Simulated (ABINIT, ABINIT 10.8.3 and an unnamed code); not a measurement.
# Excitons of GaAs (F-43m): kernels and approximations

Aim: follow the lowest exciton of GaAs (F-43m) as the mesh is refined.

Program: ABINIT 10.8.3 and the unnamed code. Level of theory: PBE and many-body steps on it, plane waves. Results are calculated unless marked as measured.

## Step 1: Set-up

Symmetry: F-43m, No. 216, cubic system. The conventional cell has a = 5.654 Å, b = 5.654 Å, c = 5.654 Å, α = 90.00°, β = 90.00°, γ = 90.00°. Nearest to Ga lie 4 As at 2.45 Å. Nearest to As lie 4 Ga at 2.45 Å. Farther neighbours are not listed.

The cell and positions come from the Crystallography Open Database and are kept as given unless a step says otherwise.

## Step 2: Empty states on the mesh, 4×4×4 mesh, 68 bands

This step: ABINIT 10.8.3; DFT, PBE, plane waves, norm-conserving pseudopotentials.

The sums over transitions need many empty states on a uniform mesh; this step solves for them.

Input file run.abi:

```
acell 3*1.0 Angstrom
rprim 
  0.000000000000 2.826850000000 2.826850000000
  2.826850000000 0.000000000000 2.826850000000
  2.826850000000 2.826850000000 0.000000000000
ntypat 2
znucl 31 33
natom 2
typat 1 2
xred 
  0.000000000000 0.000000000000 0.000000000000
  0.250000000000 0.250000000000 0.250000000000
pp_dirpath "pseudos"
pseudos "Ga.upf, As.upf"
ecut 45
ngkpt 4 4 4
nshiftk 1
shiftk 0 0 0
kptopt 1
chksymbreak 0
iscf -2
irdden 1
istwfk *1
nband 68
nbdbuf 6
tolwfr 1e-09
nstep 60
prtvol 0
indata_prefix "in"
outdata_prefix "out"
tmpdata_prefix "tmp"
```

The run is started by

```
$ OMP_NUM_THREADS=1 mpirun -n 4 abinit run.abi > log
```

Numbers of over 12 decimals in the logs are rounded to 6 here.

Log:

```text
.Version 10.8.3 of ABINIT. v10.8.2 released Aug 2026.

 Symmetries : space group F-4 3 m (#216); Bravais cF (face-center cubic)
[... echo of the input left out ...]
== DATASET  1 ==================================================================
-   mpi_nproc: 4, omp_nthreads: 1 (-1 if OMP is not activated)

--- !DatasetInfo
iteration_state: {dtset: 1, }
dimensions: {natom: 2, nkpt: 8, mband: 68, nsppol: 1, nspinor: 1, nspden: 1, mpw: 4477, }
cutoff_energies: {ecut:  45.0, pawecutdg:  -1.0, }
[...]
1.67552    1.69905    1.69905    1.70085    1.70085    1.70085    1.70364    1.70364
   1.70364    1.73489    1.73489    1.73489    1.76848    1.76848    1.76848    1.79404
   1.79404    1.79404    1.80494    1.80494
 prteigrs : prtvol=0 or 1, do not print more k-points.

== END DATASET(S) ==============================================================
================================================================================

 -outvars: echo values of variables after computation  --------
            nband          68
             nkpt           8
          spgroup         216
 [... the other variables as echoed above ...]

 Calculation completed.
```

Elapsed: 12 s, on 4 MPI ranks of Arm Neoverse V2, shared host; peak memory 0.34 GiB.

Numbers from this step:

| Item | Value |
| --- | --- |
| gap | 0.5078 eV |
| k of the valence top | 0, 0, 0 |
| k of the conduction bottom | 0, 0, 0 |
| least direct gap | 0.5078 eV |
| k points computed | 8 |
| lowest point of the top converged band, above the valence top | 42.46 eV |

On this mesh the gap is 0.508 eV.

The density comes from a self-consistent run that is not shown.

## Step 3: Screening, 4×4×4 mesh, 62 bands, screening to 119.7 eV

The RPA dielectric matrix is built and inverted for each q.

This step: RPA screening on PBE, plane waves, norm-conserving pseudopotentials.

run.abi: that of step 2 with these lines changed.

```diff
@@ -20,10 +20,11 @@
 chksymbreak 0
-iscf -2
-irdden 1
 istwfk *1
-nband 68
-nbdbuf 6
-tolwfr 1e-09
-nstep 60
-prtvol 0
+occopt 1
+irdwfk 1
+optdriver 3
+nband 62
+ecuteps 4.4
+inclvkb 2
+awtr 1
+symchi 1
 indata_prefix "in"
```

Log:

```text
.Version 10.8.3 of ABINIT. v10.8.2 released Aug 2026.

 Symmetries : space group F-4 3 m (#216); Bravais cF (face-center cubic)
[... echo of the input left out ...]
== DATASET  1 ==================================================================
-   mpi_nproc: 4, omp_nthreads: 1 (-1 if OMP is not activated)

--- !DatasetInfo
iteration_state: {dtset: 1, }
dimensions: {natom: 2, nkpt: 8, mband: 62, nsppol: 1, nspinor: 1, nspden: 1, mpw: 4477, }
cutoff_energies: {ecut:  45.0, pawecutdg:  -1.0, }
[...]
--------------------------------------------------------------------------------
[... chi0 elements left out ...]
 For q-point:  0.000010 0.000020 0.000030
  dielectric constant = 139.9032
  dielectric constant without local fields = 149.5390

  Average fulfillment of the sum rule on Im[epsilon] for q-point    1 :     22.12  [%]
[... wings left out ...]
  q-point number  2        q = ( 0.250000, 0.000000, 0.000000) [r.l.u.]
--------------------------------------------------------------------------------
[... chi0 elements left out ...]
  Average fulfillment of the sum rule on Im[epsilon] for q-point    2 :     27.13  [%]

 [... 6 further q-points ...]
```

Run time: 17 s. Hardware: 4 MPI ranks; peak memory 0.86 GiB.

This step gave:

* ε∞ with local fields, on this mesh, along the program's q direction: 139.9
* the same without local fields: 149.5
* plasma frequency: 36.65 eV
* plane waves in the screening matrix: 137

Local fields lower ε∞ by 6 %. The value itself is an artefact of the mesh, where one narrow direct gap carries too much weight.

## Step 4: Self-energy, 4×4×4 mesh, 62 bands, screening to 119.7 eV

The self-energy is evaluated for the states that the input lists, and the levels follow from it, in one-shot runs by the linearised quasiparticle equation.

This step: G0W0 on PBE, plane waves, norm-conserving pseudopotentials.

run.abi: that of step 3 with these lines changed.

```diff
@@ -23,8 +23,15 @@
 irdwfk 1
-optdriver 3
+optdriver 4
 nband 62
+gwcalctyp 0
+ecutsigx 45
+symsigma 1
+nkptgw 1
+kptgw 
+  0.0000000000 0.0000000000 0.0000000000
+bdgw 
+  20 26
 ecuteps 4.4
-inclvkb 2
-awtr 1
-symchi 1
+irdscr 1
+ppmodel 1
 indata_prefix "in"
```

Log:

```text
.Version 10.8.3 of ABINIT. v10.8.2 released Aug 2026.

 Symmetries : space group F-4 3 m (#216); Bravais cF (face-center cubic)
[... echo of the input left out ...]
== DATASET  1 ==================================================================
-   mpi_nproc: 4, omp_nthreads: 1 (-1 if OMP is not activated)

--- !DatasetInfo
iteration_state: {dtset: 1, }
dimensions: {natom: 2, nkpt: 8, mband: 62, nsppol: 1, nspinor: 1, nspden: 1, mpw: 4477, }
cutoff_energies: {ecut:  45.0, pawecutdg:  -1.0, }
[...]
24   9.403 -11.528  -7.015  -3.983   0.800  -0.250 -11.104   0.424   9.827
       25   9.403 -11.528  -7.015  -3.983   0.800  -0.250 -11.104   0.424   9.827
       26   9.403 -11.528  -7.015  -3.983   0.800  -0.250 -11.104   0.424   9.827

== END DATASET(S) ==============================================================
================================================================================

 -outvars: echo values of variables after computation  --------
           etotal      0.0000000000E+00
            nband          62
             nkpt           8
          spgroup         216
 [... the other variables as echoed above ...]

 Calculation completed.
```

The job ended after 3.8 s (4 MPI ranks; peak memory 0.68 GiB; 15 s of CPU time).

Numbers from this step:

```yaml
g0w0_gap_on_the_points_computed: 1.174 eV
starting_gap_on_the_mesh: 0.5078 eV
k_of_the_valence_top: 0, 0, 0
k_of_the_conduction_bottom: 0, 0, 0
least_direct_g0w0_gap_on_the_computed_points: 1.174 eV
```

The gap on the mesh goes from 0.51 eV to 1.17 eV, a correction of +0.67 eV.

The gap opens by 0.666 eV; the next steps shift the empty bands rigidly by 0.666 eV.

## Step 5: Excitons

Optical absorption needs the electron-hole interaction, solved here in a basis of vertical transitions on the mesh.

This step: Bethe-Salpeter equation on PBE with a scissors shift, plane waves, norm-conserving pseudopotentials.

run.abi: that of step 4 with these lines changed.

```diff
@@ -23,15 +23,17 @@
 irdwfk 1
-optdriver 4
-nband 62
-gwcalctyp 0
-ecutsigx 45
-symsigma 1
-nkptgw 1
-kptgw 
-  0.0000000000 0.0000000000 0.0000000000
-bdgw 
-  20 26
-ecuteps 4.4
+optdriver 99
+bs_calctype 1
+mbpt_sciss 0.666 eV
+bs_loband 20
+nband 26
+bs_exchange_term 1
+bs_coulomb_term 11
+bs_coupling 0
+bs_algorithm 1
+bs_freq_mesh 0 7 0.05 eV
+zcut 0.15 eV
+ecuteps 4
+ecutwfn 22.5
+inclvkb 2
 irdscr 1
-ppmodel 1
 indata_prefix "in"
```

Log:

```text
.Version 10.8.3 of ABINIT. v10.8.2 released Aug 2026.

 Symmetries : space group F-4 3 m (#216); Bravais cF (face-center cubic)
[... echo of the input left out ...]
== DATASET  1 ==================================================================
-   mpi_nproc: 4, omp_nthreads: 1 (-1 if OMP is not activated)

--- !DatasetInfo
iteration_state: {dtset: 1, }
dimensions: {natom: 2, nkpt: 8, mband: 26, nsppol: 1, nspinor: 1, nspden: 1, mpw: 1588, }
cutoff_energies: {ecut:  22.5, pawecutdg:  -1.0, }
electrons: {nelect:   4.40000000E+01, charge:   0.00000000E+00, occopt:   1.00000000E+00, tsmear:   1.00000000E-02, }

 Exciton: Calculation of dielectric properties by solving the Bethe-Salpeter equation
 in frequency domain and reciprocal space on a transitions basis set.
 Based on a program developed by L. Reining, V. Olevano, F. Sottile,
 S. Albrecht, and G. Onida. Incorporated in ABINIT by M. Giantomassi.

.Using double precision arithmetic ; gwpc =  8

[... cell and pseudopotentials left out ...]
--------------------------------------------------------------------------------

 ==== K-mesh for the wavefunctions ====
 Number of points in the irreducible wedge :     8
[... list of points left out ...]
 Together with 24 symmetry operations and time-reversal symmetry
 yields    64 points in the full Brillouin Zone.

 ==== Q-mesh for the screening function ====
 Number of points in the irreducible wedge :     8
[... list of points left out ...]
 Together with 24 symmetry operations and time-reversal symmetry
 yields    64 points in the full Brillouin Zone.

 vcoul_init : cutoff-mode = AUXILIARY_FUNCTION
 q-points for optical limit:   1
     1)      0.000010    0.000020    0.000030
 setmesh: FFT mesh size selected  =    24x   24x   24
          total number of points  =        13824

 ==== Fundamental parameters for the solution of the Bethe-Salpeter equation: ====
 Algorithm: Direct diagonalization.
 Dimension of the v, W matrices,  npweps  = 113
 Cutoff for the wavefunctions,    npwwfn  = 1471
 Number of k-points in the IBZ,   nkibz   = 8
 Highest empty band included,     nband   = 26
 === Spin UP ===
 Number of resonant transitions          768
 Lowest occupied state                   20
 Highest occupied state                  22
 Lowest unoccupied state                 23
 Highest unoccupied state                26
 Minimum frequency [eV]           Emin    =   0.00
 Maximum frequency [eV]           Emax    =   7.00
 Frequency step [eV]              dE      =   0.05
 Lorentzian broadening [eV]       eta     =   0.15
 RPA L0 with KS energies and KS wavefunctions
 Scissors operator energy [eV] =          0.67
 Local fields effects (v term) included
 Excitonic effects (W term) included
 Full W_GG' included
 W is read from an external SCR file
 Resonant-only calculation (Hermitian case)

 Calculating epsilon_Macro(q-->0,w), along the following directions:
 q = (  0.981728  0.000000  0.000000) [r.l.u.]
 q = (  0.000000  0.981728  0.000000) [r.l.u.]
 q = (  0.000000  0.000000  0.981728) [r.l.u.]
 q = (  0.000000  0.850201  0.850201) [r.l.u.]
 q = (  0.850201  0.000000  0.850201) [r.l.u.]
 q = (  0.850201  0.850201  0.000000) [r.l.u.]
 Number of electrons calculated from density =   43.3868; Expected =   44.0000
 average of density, n =  0.142306
 r_s =    1.1882
 omega_plasma =   36.3887 [eV]

. Writing resonant excitonic Hamiltonian on file out_BSR; file size=   0.00 [Gb].
 Direct diagonalization of the resonant excitonic Hamiltonian, Matrix size= 768
. Using LAPACK sequential version.
 Excitonic eigenvalues in eV up to n=   32
   1.16266   1.16294   1.16297   2.68101   2.69200   2.69228   2.72013   2.73257
   2.73273   2.76836   2.76840   2.79210   2.79214   2.79389   2.79618   2.79621
   2.79844   2.79866   2.79867   2.80095   2.80096   2.83379   2.83443   2.83446
   2.83540   2.83562   2.83566   4.29754   4.29952   4.30102   4.31943   4.32046

 First excitonic eigenvalue=    1.16 [eV]
 Last  excitonic eigenvalue=   17.68 [eV]

 GW  direct gap       1.17  0.00 [eV]
 EXC direct gap       1.16  0.00 [eV]
 EXC binding energy   0.01  0.00 [eV]

 Excitonic eigenvalues up to the GW energy gap [eV]
  1 (  1.16  0.00)
  2 (  1.16  0.00)
  3 (  1.16  0.00)

 Macroscopic dielectric function:
 omega [eV] <KS_RPA_nlf>  <GW_RPA_nlf>  <BSE>
   0.0000 146.2144   0.0000  76.4610   0.0000  81.2481   0.0000
   0.0500 146.9575   6.6277  76.5591   0.6285  81.3573   0.7006
   0.1000 149.2006  13.8661  76.8551   1.2698  81.6868   1.4157
   0.1500 152.9673  22.4493  77.3544   1.9370  82.2429   2.1604
   0.2000 158.2201  33.3916  78.0663   2.6450  83.0357   2.9513
   0.2500 164.6604  48.2113  79.0040   3.4106  84.0807   3.8080
   0.3000 171.2003  69.2079  80.1859   4.2540  85.3984   4.7533
   0.3500 174.6567  99.5034  81.6358   5.2001  87.0160   5.8161
   0.4000 167.1645 141.3945  83.3843   6.2805  88.9683   7.0325
   0.4500 134.7360 189.0936  85.4703   7.5362  91.2992   8.4501

 Writing KS-RPA macroscopic dielectric function without local fields to file: out_RPA_NLF_MDF
 Writing GW-RPA macroscopic dielectric function without local fields to file: out_GW_NLF_MDF
 Writing EXC Macroscopic dielectric function to file: out_EXC_MDF

== END DATASET(S) ==============================================================
================================================================================

 -outvars: echo values of variables after computation  --------
           etotal      0.0000000000E+00
            nband          26
             nkpt           8
          spgroup         216
 [... the other variables as echoed above ...]

 Calculation completed.
```

Wall time 17 s (4 MPI ranks); peak memory 0.42 GiB; 66 s of CPU time.

This step gave:

```yaml
direct_gap_of_the_transition_levels: 1.174 eV
transitions_in_the_window: 768
first_strong_exciton_over_a_fiftieth_of_the_strongest_listed: 1.163 eV
lowest_state: 1.163 eV
binding_of_the_lowest_state_below_the_direct_gap: 0.01134 eV
coulomb_term_of_one_mesh_cell: 0.02052 eV
```

The binding is 0.55 times the screened Coulomb term of one mesh cell (0.02 eV), so it is not shown settled.

The lowest state lies at 1.163 eV, 0.011 eV under the direct gap.

Lines within 3 meV are set at the lowest of them, and the highest group, which the list may cut short, is left out. Lines of the exciton spectrum (strongest = 100):

| position (eV) | lines merged | oscillator strength, relative |
| --- | --- | --- |
| 1.163 | 3 | 100 |
| 2.681 | 1 | 15 |
| 2.692 | 2 | 25 |
| 2.720 | 1 | 0.0 |
| 2.733 | 2 | 1.4 |
| 2.768 | 2 | 1.3 |

Mean over the three Cartesian directions of q; broadening 0.15 eV; transition window only. Limits: finite bands, cutoff and mesh; no spin-orbit coupling; coarse k mesh; exciton not shown settled in the k mesh. Table of ε₂ by photon energy; read off at these points:

| photon energy (eV) | BSE | no electron-hole interaction | Kohn-Sham, no shift |
| --- | --- | --- | --- |
| 0.00 | 0 | 0 | 0 |
| 0.20 | 2.95 | 2.65 | 33.4 |
| 0.40 | 7.04 | 6.28 | 141 |
| 0.50 | 10.1 | 9.02 | 218 |
| 0.60 | 14.7 | 13.0 | 158 |
| 0.80 | 34.4 | 30.1 | 44.7 |
| 1.00 | 111 | 94.7 | 18.5 |
| 1.15 | 240 | 217 | 12.1 |
| 1.20 | 228 | 216 | 11.0 |
| 1.40 | 69.7 | 68.5 | 9.15 |
| 1.60 | 26.8 | 25.6 | 11.1 |
| 1.80 | 15.1 | 14.0 | 20.6 |
| 2.00 | 12.0 | 10.4 | 62.8 |
| 2.15 | 12.8 | 10.4 | 106 |
| 2.20 | 13.8 | 10.8 | 88.8 |
| 2.40 | 25.8 | 16.6 | 26.6 |
| 2.60 | 80.2 | 42.0 | 11.5 |
| 2.70 | 108 | 78.0 | 8.68 |
| 2.80 | 75.2 | 108 | 7.06 |
| 3.00 | 23.6 | 39.2 | 5.74 |
| 3.20 | 10.9 | 14.8 | 6.20 |
| 3.40 | 6.88 | 8.32 | 9.61 |
| 3.60 | 5.59 | 6.22 | 23.6 |
| 3.80 | 5.88 | 6.06 | 32.8 |
| 4.00 | 8.69 | 8.12 | 41.3 |
| 4.20 | 20.9 | 17.1 | 54.2 |
| 4.40 | 33.3 | 32.9 | 30.2 |
| 4.60 | 37.8 | 40.8 | 11.7 |
| 4.80 | 37.0 | 46.5 | 8.86 |
| 4.85 | 38.4 | 52.7 | 9.43 |
| 5.00 | 26.1 | 43.0 | 11.2 |
| 5.20 | 9.78 | 15.2 | 14.5 |
| 5.40 | 6.07 | 8.96 | 12.2 |
| 5.60 | 6.89 | 11.1 | 7.55 |
| 5.80 | 7.81 | 11.9 | 9.55 |
| 6.00 | 11.1 | 15.7 | 4.24 |
| 6.20 | 6.45 | 8.05 | 2.33 |
| 6.40 | 7.03 | 9.38 | 1.63 |
| 6.60 | 4.91 | 5.65 | 1.69 |
| 6.80 | 2.55 | 2.85 | 2.80 |

## Step 6: Triplet (no exchange term)

run.abi: that of step 5 with these lines changed.

```diff
@@ -27,4 +27,4 @@
 bs_loband 20
-nband 26
-bs_exchange_term 1
+nband 24
+bs_exchange_term 0
 bs_coulomb_term 11
@@ -32,3 +32,3 @@
 bs_algorithm 1
-bs_freq_mesh 0 7 0.05 eV
+bs_freq_mesh 0 5 0.05 eV
 zcut 0.15 eV
```

Log:

```text
.Version 10.8.3 of ABINIT. v10.8.2 released Aug 2026.

 Symmetries : space group F-4 3 m (#216); Bravais cF (face-center cubic)
[... echo of the input left out ...]
== DATASET  1 ==================================================================
-   mpi_nproc: 4, omp_nthreads: 1 (-1 if OMP is not activated)

--- !DatasetInfo
iteration_state: {dtset: 1, }
dimensions: {natom: 2, nkpt: 8, mband: 24, nsppol: 1, nspinor: 1, nspden: 1, mpw: 1588, }
cutoff_energies: {ecut:  22.5, pawecutdg:  -1.0, }
electrons: {nelect:   4.40000000E+01, charge:   0.00000000E+00, occopt:   1.00000000E+00, tsmear:   1.00000000E-02, }

 Exciton: Calculation of dielectric properties by solving the Bethe-Salpeter equation
 in frequency domain and reciprocal space on a transitions basis set.
 Based on a program developed by L. Reining, V. Olevano, F. Sottile,
 S. Albrecht, and G. Onida. Incorporated in ABINIT by M. Giantomassi.

.Using double precision arithmetic ; gwpc =  8

[... cell and pseudopotentials left out ...]
--------------------------------------------------------------------------------

 ==== K-mesh for the wavefunctions ====
 Number of points in the irreducible wedge :     8
[... list of points left out ...]
 Together with 24 symmetry operations and time-reversal symmetry
 yields    64 points in the full Brillouin Zone.

 ==== Q-mesh for the screening function ====
 Number of points in the irreducible wedge :     8
[... list of points left out ...]
 Together with 24 symmetry operations and time-reversal symmetry
 yields    64 points in the full Brillouin Zone.

 vcoul_init : cutoff-mode = AUXILIARY_FUNCTION
 q-points for optical limit:   1
     1)      0.000010    0.000020    0.000030
 setmesh: FFT mesh size selected  =    24x   24x   24
[...]
q = (  0.850201  0.850201  0.000000) [r.l.u.]
 Number of electrons calculated from density =   43.3868; Expected =   44.0000
 average of density, n =  0.142306
 r_s =    1.1882
 omega_plasma =   36.3887 [eV]

. Writing resonant excitonic Hamiltonian on file out_BSR; file size=   0.00 [Gb].
 Direct diagonalization of the resonant excitonic Hamiltonian, Matrix size= 384
. Using LAPACK sequential version.
 Excitonic eigenvalues in eV up to n=   32
   1.13928   1.13974   1.13977   2.61901   2.63540   2.63568   2.70661   2.70707
   2.70888   2.73683   2.73694   2.79013   2.79016   2.79200   2.79429   2.79431
   2.79751   2.79753   2.79856   2.79879   2.79881   2.83376   2.83439   2.83443
   2.83547   2.83552   2.83559   4.25210   4.26507   4.27283   4.28666   4.29334

 First excitonic eigenvalue=    1.14 [eV]
 Last  excitonic eigenvalue=   12.03 [eV]

 GW  direct gap       1.17  0.00 [eV]
 EXC direct gap       1.14  0.00 [eV]
 EXC binding energy   0.03  0.00 [eV]

 Excitonic eigenvalues up to the GW energy gap [eV]
  1 (  1.14  0.00)
  2 (  1.14  0.00)
  3 (  1.14  0.00)

 Macroscopic dielectric function:
 omega [eV] <KS_RPA_nlf>  <GW_RPA_nlf>  <BSE>
   0.0000 144.9548   0.0000  75.3428   0.0000  82.4296   0.0000
   0.0500 145.6978   6.6269  75.4408   0.6280  82.5468   0.7538
   0.1000 147.9405  13.8646  75.7366   1.2688  82.9004   1.5238
[...]
0.4000 165.8968 141.3883  82.2607   6.2764  90.7411   7.6404
   0.4500 133.4661 189.0866  84.3453   7.5316  93.2617   9.2083

 Writing KS-RPA macroscopic dielectric function without local fields to file: out_RPA_NLF_MDF
 Writing GW-RPA macroscopic dielectric function without local fields to file: out_GW_NLF_MDF
 Writing EXC Macroscopic dielectric function to file: out_EXC_MDF

== END DATASET(S) ==============================================================
================================================================================

 -outvars: echo values of variables after computation  --------
           etotal      0.0000000000E+00
            nband          24
             nkpt           8
          spgroup         216
 [... the other variables as echoed above ...]

 Calculation completed.
```

The job ended after 5.9 s (4 MPI ranks; peak memory 0.41 GiB).

The lowest triplet lies at 1.139 eV; without spin-orbit coupling triplets are dark, so no spectrum is read.

(Part 1 of 3 ends here.)

[Paths, hosts, dates, memory and timing lines, banners, echoed tables and standing remarks are left out of the program output.]

[Logs are printed without paths, hosts, clocks, repeated set-up lines and the standing remarks that a program may print on its own settings, such as how far it seeks lower states.]

[Runs of the session that timed out or met a known fault of the program may be left out.]

[Hosts, paths, dates, database ids (printed as entryN), source tags and the programs' standing remarks are cut or masked in the printed files.]

[G0W0 gaps are taken among the corrected bands and points alone; a level outside them can change the order at an edge.]

[Where the unnamed code stands beside ABINIT at settings called matched, ABINIT's density can come from a denser mesh and the files from another edition; pairs whose starting gaps differed by over 0.03 eV were left out, so agreement reads better than it is.]
